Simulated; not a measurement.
# La_In in In2O3 (R-3c), charge 0, part 2 of 2

One charge state (0) of a substitutional impurity in In2O3 (R-3c), run in a cell of 80 host atoms with 1 In taken out and 1 La put in.

Plane-wave PAW DFT, r2SCAN; relaxation and single points of a defect supercell.

So far: The starting structure; Relaxation, r2SCAN.

### 3. Levels and charges at this geometry

Level of this step: plane-wave PAW DFT, r2SCAN; single point of a neutral defect supercell on the structure relaxed with r2SCAN; PAW set soft_1.

Defect states can disperse in a cell of this size, so the energy is taken again at a 2×2×2 shifted mesh, on the relaxed structure. This run also reports how far each state near the gap is spread.

The sampling is now a 2×2×2 shifted mesh.

File q0.point/input.yaml:

```yaml
crystal:
  checkpoint: "../q0.relax.run"
  host: checkpoint
basis:
  ecutwfc: 500
  xc_grid: 2
hamiltonian:
  xc: r2scan
  pseudopotentials: { kind: paw, paw: { folder: soft_1 } }
kpoints:
  mp_grid: { grid: [2, 2, 2], shift: [0.5, 0.5, 0.5] }
scf:
  occupations: { method: fermi_dirac, width: 0.01 }
  max_iter: 80
output:
  forces: true
  eigenvalues: true
  charged_corrections:
    epsilon: [5.22, 5.22, 4.98]
    static_epsilon: [12.14, 12.14, 15.15]
    defect_position: [0.428533, 0.428533, 0.428533]
  eigenstates: { localisation: true }
  populations: true
  band_densities: [{ bands: [v1, v1] }, { bands: [c1, c1] }]
  write_density: true
  write_potential: true
  volumetric_format: npy
checkpoint:
  read: "../q0.relax.run"
  write: "../q0.point.run"
  compress: false
  write_wavefunctions: false
  write_every: 100000
```

Started as:

```console
$ dft run input.yaml --threads 8 --pin off --max-ram 15073MiB --backend cpu --events-out ev --progress --plain --runs-dir out
```

Numbers of over 12 decimals in the logs are rounded to 6 here.

What it wrote:

```text
[...]
crystal.checkpoint: the structure is that of <dir>, a `relax` run, at its step 6: its result, under r2scan at a charge of 0 e; 80 atoms read, 0 with a starting moment; crystal.structure_sha256 for this input is
La: projections on atomic orbitals take those of the free atom [Kr 4d10] 4f0 5s2 5p6 5d1 6s2, of charge +0.00 (hamiltonian.pseudopotentials.projection_atoms); the dataset's partial waves leave at most 1.9e-5 of an orbital's norm unspanned inside its sphere
[...]
Crystal: 80 atoms, lattice volume = 1020.616 Å³
Basis set: ecut = 500 eV, 25859 PW (Γ), exchange–correlation on 180×180×180 points (8 copies of the dense FFT grid, shifted against one another)
Bands: 431, of which v1, the nominal top of the filled ones, is band 351 counted from 1 (350 counted from 0)
Symmetry: 1 space group operations
[...]
k-points: 4 of 8 (time reversal used)
[...]
SCF iter   7: F=-207550.346943 eV  HF=-207550.346943 eV  |F-HF|=1.45e-8  |Δ(HF+E_count)|=   2.08e-8  Δρ=1.63e-6  dr2=2.43e-8  dr2_τ=2.34e-9  ethr=1.42e-11  ⟨swp⟩=8.5  Hψ=10031  notcnv=0
SCF 1 converged in 7 iterations: F = -207550.346943 eV  dr2 = 2.43e-8
[...]
SCF converged after 7 iterations
Free energy (F): -207550.346943 eV
[...]
Internal energy: -207550.346943 eV  (E = F + TS)
E sigma→0 (E₀):  -207550.346943 eV
Fermi energy:    9.878077 eV
[...]
--- Forces (eV/Å), atoms counted from 1 ---
  atom   1  In    -0.00136605    -0.00170657    -0.00269085
  atom   2  La    -0.00029740     0.00255374     0.03871007
  [... 13 atoms left out ...]
  atom  16  O     -0.00816646     0.01290248    -0.01218049
  [... 2 atoms left out ...]
  atom  19  O     -0.02238630    -0.00848780    -0.01101196
  [... 7 atoms left out ...]
  atom  27  O      0.01738153     0.00232734    -0.01261166
  atom  28  O      0.00448487     0.02291077    -0.01208356
  [... 16 atoms left out ...]
  atom  45  O     -0.00681182    -0.01325312    -0.01262851
  [... 4 atoms left out ...]
  atom  50  O      0.01425174    -0.01476009    -0.01276622
  [... 3 atoms left out ...]
  atom  54  In    -0.00211855     0.00349396     0.00937674
  [... 9 atoms left out ...]
  atom  64  In    -0.00209505    -0.00367428     0.00994944
  [... 16 atoms left out ...]
  max |Σ_I F_I| component: 3.78e-4 eV/Å
--- Band table (eV) ---
[...]
[... further k-points left out ...]
--- Löwdin populations: 80 sites ---
  site symbol       q [e]
     0     In     11.7500
     1     La      9.9877
  [... 13 atoms left out ...]
    15      O      6.7472
  [... 2 atoms left out ...]
    18      O      6.7015
  [... 7 atoms left out ...]
    26      O      6.7473
    27      O      6.7016
  [... 16 atoms left out ...]
    44      O      6.7473
  [... 4 atoms left out ...]
    49      O      6.7016
  [... 3 atoms left out ...]
    53     In     11.7482
  [... 9 atoms left out ...]
    63     In     11.7483
  [... 16 atoms left out ...]
  spilling = 0.003678 (of n_electrons = 702.000000)
--- Band densities, each state counted as filled ---
  window                                       electrons  max residual (eV)  cut levels
  bands: [v1, v1]                               2.000000             1.1e-9           0
  bands: [c1, c1]                               2.000000             7.7e-5           0
```

The job ended after 2.6 min (8 threads of Arm Neoverse V1, shared host; peak memory 9.8 GiB; 20 min of CPU time).

The column dr2 measures how far the density is from self-consistency, as an energy; F and HF (Harris–Foulkes) agree once it is small.

Under r2SCAN at a 2×2×2 shifted mesh the largest force component on this structure is 0.04 eV/Å.

From eigenstates.tsv, first k-point; energies on the run's zero. The participation number counts the atoms that a state is spread over, of 80; bands count from 0.

| spin | band | energy (eV) | occupation | participation | largest share on | share |
| --- | --- | --- | --- | --- | --- | --- |
| both | 345 | 8.564 | 2.00 | 41.3 | O48 | 0.05 |
| both | 346 | 8.575 | 2.00 | 45.2 | O16 | 0.04 |
| both | 347 | 8.581 | 2.00 | 39.6 | O30 | 0.05 |
| both | 348 | 8.588 | 2.00 | 53.9 | O10 | 0.03 |
| both | 349 | 8.743 | 2.00 | 19.0 | O28 | 0.11 |
| both | 350 | 8.744 | 2.00 | 18.0 | O50 | 0.12 |
| both | 351 | 11.002 | 0.00 | 79.0 | In3 | 0.01 |
| both | 352 | 12.794 | 0.00 | 78.7 | O18 | 0.02 |
| both | 353 | 14.014 | 0.00 | 73.5 | O60 | 0.02 |
| both | 354 | 14.066 | 0.00 | 67.4 | In74 | 0.03 |
| both | 355 | 14.066 | 0.00 | 73.8 | O59 | 0.02 |

Under r2SCAN at the first k-point of a 2×2×2 shifted mesh, the highest filled state is spread over 18 of 80 atoms, and the lowest empty one, 2.26 eV above it, is spread over 79 of 80 atoms.

Valence electrons by atom (Löwdin), nearest atoms first, with the excess over far atoms of the same element, which can also hold differences between inequivalent host sites (the log counts sites from 0):

| atom | distance from the centre (Å) | electrons | excess |
| --- | --- | --- | --- |
| La2 | 0.26 | 9.988 | - |
| O16 | 2.32 | 6.747 | -0.039 |
| O45 | 2.32 | 6.747 | -0.039 |
| O27 | 2.33 | 6.747 | -0.038 |
| O50 | 2.36 | 6.702 | -0.084 |
| O19 | 2.37 | 6.701 | -0.084 |
| O28 | 2.37 | 6.702 | -0.084 |
| In1 | 3.09 | 11.750 | 0.011 |

Smooth density of the highest filled band in the ac plane at fractional y = 0.429, through the centre, with atoms of La and O and In within 0.45 Å of it.

Ten steps, logarithmic in the rise over the least value, from '0' (0.00 Å⁻³) to '9' (0.11 Å⁻³), each cell a mean:
```
000000000000010000000000000001100
000000000000001000000001110001221
000000000000000000000000111000011
000000000000000000000000001000000
000012221000000000000000000000000
100013554100001221000000000000012
210013677420002332100000000000023
110001367863101231110000121000001
000000026997410011000000122100000
000000014787520000000000000000000
000000001244322000000000000000000
000000000003445310000000000000000
000001111114665420000001100000000
000001222321345554210001210000110
000000122221013577410000111000000
000000010011001355420000000000000
000000000000012221100000000000000
000000000000013564200000000000000
211000011100002466420001110000012
321000012221002455310001331000002
110000012222100245420000233210000
000000001111100023321000012321000
000000000000000000110000000110000
000000000000000000000000000000000
```
Columns run along a (11.6 Å), rows up along c (11.6 Å). Atoms in or near the plane, at fractional coordinates: La at (0.44, 0.44), O at (0.27, 0.13), In at (0.43, 0.93), O at (0.25, 0.65), In at (0.93, 0.43), O at (0.77, 0.13), In at (0.93, 0.93), O at (0.77, 0.62).

Smooth density of the lowest empty band in the ac plane at fractional y = 0.429, through the centre, with atoms of La and O and In within 0.45 Å of it.

Values in units of 1e-3 Å⁻³, 13 rows by 16 columns, each cell a mean:
```
 2.5  1.1  0.8  0.5  0.7  2.4 -0.2  1.4  2.6  1.1  0.7  0.4  0.9  2.7 -0.2  1.4
 3.4  1.4  1.1  1.3  1.0  1.2  1.9  1.6  3.8  1.8  1.4  1.3  0.9  1.2  1.8  1.5
 2.0  1.3  0.5  1.0  1.9  1.7  0.9  1.5  2.2  1.9  1.6  2.7  2.9  1.8  0.9  1.5
 4.2  0.7  0.3  2.0  2.4  1.4  0.9  3.6  4.9  0.9  1.0  0.8  1.7  2.0  1.0  3.2
 1.7  0.9  1.4  1.2  3.5  1.0  0.9  0.8  2.6  1.0  1.6  0.9  7.9  3.5  0.8  0.7
 1.1  1.3  2.0  1.6  0.7  0.4  0.4  0.7  0.9  1.3  2.1  1.7  1.3  1.7  1.2  1.5
 1.8  0.9  0.7  0.8  0.7  0.3  1.7  0.9  0.6  1.1  1.0  0.8  1.4  2.8  1.6  2.9
 2.9  1.1  0.6  0.5  0.8  0.4  0.8  1.8  0.8  0.6  0.9  0.7  0.7  1.9  0.3 -0.2
 3.5  1.9  1.3  1.8  1.7  1.2  0.5  0.3  0.4  0.6  1.4  2.1  1.7  1.3  1.8  2.5
 2.0  1.3  1.1  1.3  2.1  2.3  0.9  1.6  1.1  0.8  0.9  1.3  2.3  2.8  1.0  2.2
 5.5  0.9  1.0  0.8  4.5  1.5  0.7  2.1  6.4  1.0  0.9  0.8  5.1  1.7  1.2  1.7
 0.7  1.1  2.0  1.1  3.9  3.6  0.6  0.5  0.6  0.6  1.6  1.1  4.6  4.0  0.7  1.0
 1.5  1.4  1.6  1.3  1.2  1.6  2.0  2.3  1.2  0.9  1.3  1.4  1.5  1.7  2.0  2.5
```
Columns run along a (11.6 Å), rows up along c (11.6 Å). Atoms in or near the plane, at fractional coordinates: La at (0.44, 0.44), O at (0.27, 0.13), In at (0.43, 0.93), O at (0.25, 0.65), In at (0.93, 0.43), O at (0.77, 0.13), In at (0.93, 0.93), O at (0.77, 0.62).

Valence density in the ac plane at fractional y = 0.429, through the centre, with atoms of La and O and In within 0.45 Å of it. It is the smooth field of the valence electrons, not physical close to the nuclei.

Ten steps, logarithmic in the rise over the least value, from '0' (0.03 × 1e0 e/Å³) to '9' (9.68 × 1e0 e/Å³), each cell a mean:
```
200001222225798631000012222368875
421001233324799963100012333258998
521000123332468874210012343225888
421000123332124553100001333222455
210000123322112332100001233211233
431001233332123443200001233222345
753102355432124676420012443221246
664211367753112466532113566421135
344311246764200234432112477642012
012211113444210001222111246642100
000000001133432100000100013443100
000001110124555431000011111356531
200001222124566653100012221368875
421001233323566665310013332258998
631000233322345665410012343225888
421000123322123454310001233212355
211000123332112332200001233211233
531000123332223554200011233322345
763101234432123676421013443321246
665311246653112467642113566421125
344321135775310134432112577641002
012211113565310001222111246642100
000000001233321000000100013333100
000000111124554200000011111355531
```
Columns run along a (11.6 Å), rows up along c (11.6 Å). Atoms in or near the plane, at fractional coordinates: La at (0.44, 0.44), O at (0.27, 0.13), In at (0.43, 0.93), O at (0.25, 0.65), In at (0.93, 0.43), O at (0.77, 0.13), In at (0.93, 0.93), O at (0.77, 0.62).

From the caveats of place-levels on the r2SCAN run of this state at a 2×2×2 shifted mesh, each cut to its opening words:

- charge 0: its alignment with the host at atomic sites is doubtful: the mean over the far sites moves by -0.0568 eV from their farther parts to their nearer, more than [...]

### 4. Results

```json
{
 "charge": "0",
 "total moment": "none, the run has no spin polarisation",
 "energy gained in the first finished relaxation of this state as set up": "2.97 eV, from the randomly displaced start",
 "largest displacement from the ideal sites": "0.27 Å",
 "neighbours of La2": "O 2.28, O 2.28, O 2.28, O 2.51, O 2.51, O 2.51 Å",
 "move of La2 off its site": "0.27 Å",
 "highest filled state at the first k-point": "spread over 18 of 80 atoms",
 "lowest empty state at the first k-point": "2.26 eV above it, spread over 79 of 80 atoms"
}
```

What this shows: At charge 0 the cell relaxes by 2.97 eV from its start (a figure that depends in part on that start) in its first finished relaxation; after the last one (r2SCAN) atoms stand up to 0.27 Å from the ideal sites; at the first k-point the highest filled state is spread over 18 of 80 atoms and the lowest empty one lies 2.26 eV above it. place-levels (r2SCAN) holds charge 0 at 0 μB, and puts (+1/0) at -0.01 eV and (0/−1) at 1.82 eV (with band filling) above the valence top, with a gap of 1.80 eV. The energy fell by 2.968 eV from the randomly displaced start; against the sites as typed, La2 ends farthest off, by 0.27 Å, once the mean shift is taken out. What this leaves open: r2SCAN makes the gap too small and tends to spread out bound carriers; spin–orbit coupling, which can matter with heavy atoms, is left out.

[Logs are printed without paths, hosts, clocks, repeated set-up lines and the standing remarks that a program may print on its own settings, such as how far it seeks lower states.]

[Hosts, paths, dates, database ids (printed as entryN), source tags and the programs' standing remarks are cut or masked in the printed files.]

[A defect's name tells the site on which it was built; relaxed atoms can leave that site.]

[For some hosts the program warned that the k-mesh of the response run may be too coarse for force constants and the static dielectric constant; such warnings are not shown here.]
